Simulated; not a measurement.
# Polymorphs of MgCl2 told apart by optics

Method, alike for all: unnamed code, PBE, independent particles, with spin-orbit coupling, line width 0.15 eV (Gaussian).

Structure 1:

```
Cl Mg
1.0
     3.89873    0.00000    0.00000
     0.00000    3.89873    0.00000
     0.00000    0.00000   17.70000
Cl Mg
2 1
Direct
  0.50000 0.00000 0.42384
  0.00000 0.50000 0.57616
  0.00000 0.00000 0.50000
```

Structure 2:

```
Cl Mg
1.0
     3.67203    0.08675    0.00000
     1.75836    3.22482    0.00000
     0.00000    0.00000   17.75000
Cl Mg
2 1
Cartesian
  0.0718 0.0438 10.2480
  1.8818 1.1476 7.5020
  3.6920 2.2515 8.8750
```

Spectrum A:

E (eV), absorbance (%) and a bar:
```
     0.00       0.00 
     0.25       0.00 
     0.50       0.00 
     0.75       0.00 
     1.00       0.00 
     1.25       0.00 
     1.50       0.00 
     1.75       0.00 
     2.00       0.00 
     2.25       0.00 
     2.50       0.00 
     2.75       0.00 
     3.00       0.00 
     3.25       0.00 
     3.50       0.00 
     3.75       0.00 
     4.00       0.00 
     4.25       0.00 
     4.50       0.00 
     4.75       0.00 
     5.00       0.00 
     5.25       0.12 
     5.50       0.87 ##
     5.75       0.93 ###
     6.00       0.88 ##
     6.25       0.90 ##
     6.50       1.41 ####
     6.75       2.35 ######
     7.00       2.56 #######
     7.25       3.07 ########
     7.50       4.87 #############
     7.75       8.01 ######################
     8.00       9.25 #########################
     8.25       8.92 ########################
     8.50       7.25 ####################
     8.75       7.12 ###################
     9.00       8.88 ########################
     9.25      10.99 ##############################
     9.50       6.54 ##################
     9.75       6.98 ###################
    10.00       9.16 #########################
```

Spectrum B:

```
E (eV)  absorbance (%)
  0.00            0.00
  0.25            0.00
  0.50            0.00
  0.75            0.00
  1.00            0.00
  1.25            0.00
  1.50            0.00
  1.75            0.00
  2.00            0.00
  2.25            0.00
  2.50            0.00
  2.75            0.00
  3.00            0.00
  3.25            0.00
  3.50            0.00
  3.75            0.00
  4.00            0.00
  4.25            0.00
  4.50            0.00
  4.75            0.00
  5.00            0.00
  5.25            0.00
  5.50            0.00
  5.75            0.06
  6.00            1.42
  6.25            2.23
  6.50            2.21
  6.75            2.22
  7.00            2.28
  7.25            2.61
  7.50            4.01
  7.75            5.34
  8.00           12.25
  8.25           17.59
  8.50           17.06
  8.75           13.22
  9.00           11.02
  9.25           11.31
  9.50           12.25
  9.75           14.68
 10.00           15.13
```

Task: Which spectrum belongs to which structure?

Result: A is structure 1 (P-4m2, 89.7 Å³ an atom): least direct gap 5.37 eV, static polarisability 0.78 Å, strongest peak along the first axis at 9.21 eV. B is structure 2 (P-3m1, 69.2 Å³ an atom): least direct gap 5.93 eV, static polarisability 1.05 Å, strongest peak along the first axis at 11.12 eV.

Note: cells built here by substitution need not match a known phase.

Measured cost of this study's runs, whether or not they are used above (MgCl2, 3 atoms, cutoff 420 eV), on shared hosts:

| run | level | k-mesh | dense mesh | hardware | wall time |
| --- | --- | --- | --- | --- | --- |
| cell relaxation | PBE | 7×7×1 | – | 4 threads of Intel Xeon 6975P-C (Granite Rapids) | 6.9 s |
| SCF and bands | PBE | 7×7×1 | – | 4 threads of Intel Xeon 6975P-C (Granite Rapids) | 2.9 s |
| SCF and optical response | PBE, spin-orbit | 7×7×1 | 12×12×1 | 4 threads of Intel Xeon 6975P-C (Granite Rapids) | 44 s |
| cell relaxation | PBE | 8×8×1 | – | 4 threads of AMD EPYC 9R45 (Zen 5) | 3.1 s |
| SCF and bands | PBE | 8×8×1 | – | 4 threads of AMD EPYC 9R45 (Zen 5) | 0.87 s |
| SCF and optical response | PBE, spin-orbit | 8×8×1 | 16×16×1 | 4 threads of AMD EPYC 9R45 (Zen 5) | 55 s |

[Logs are printed without paths, hosts, clocks, repeated set-up lines and the standing remarks that a program may print on its own settings, such as how far it seeks lower states.]
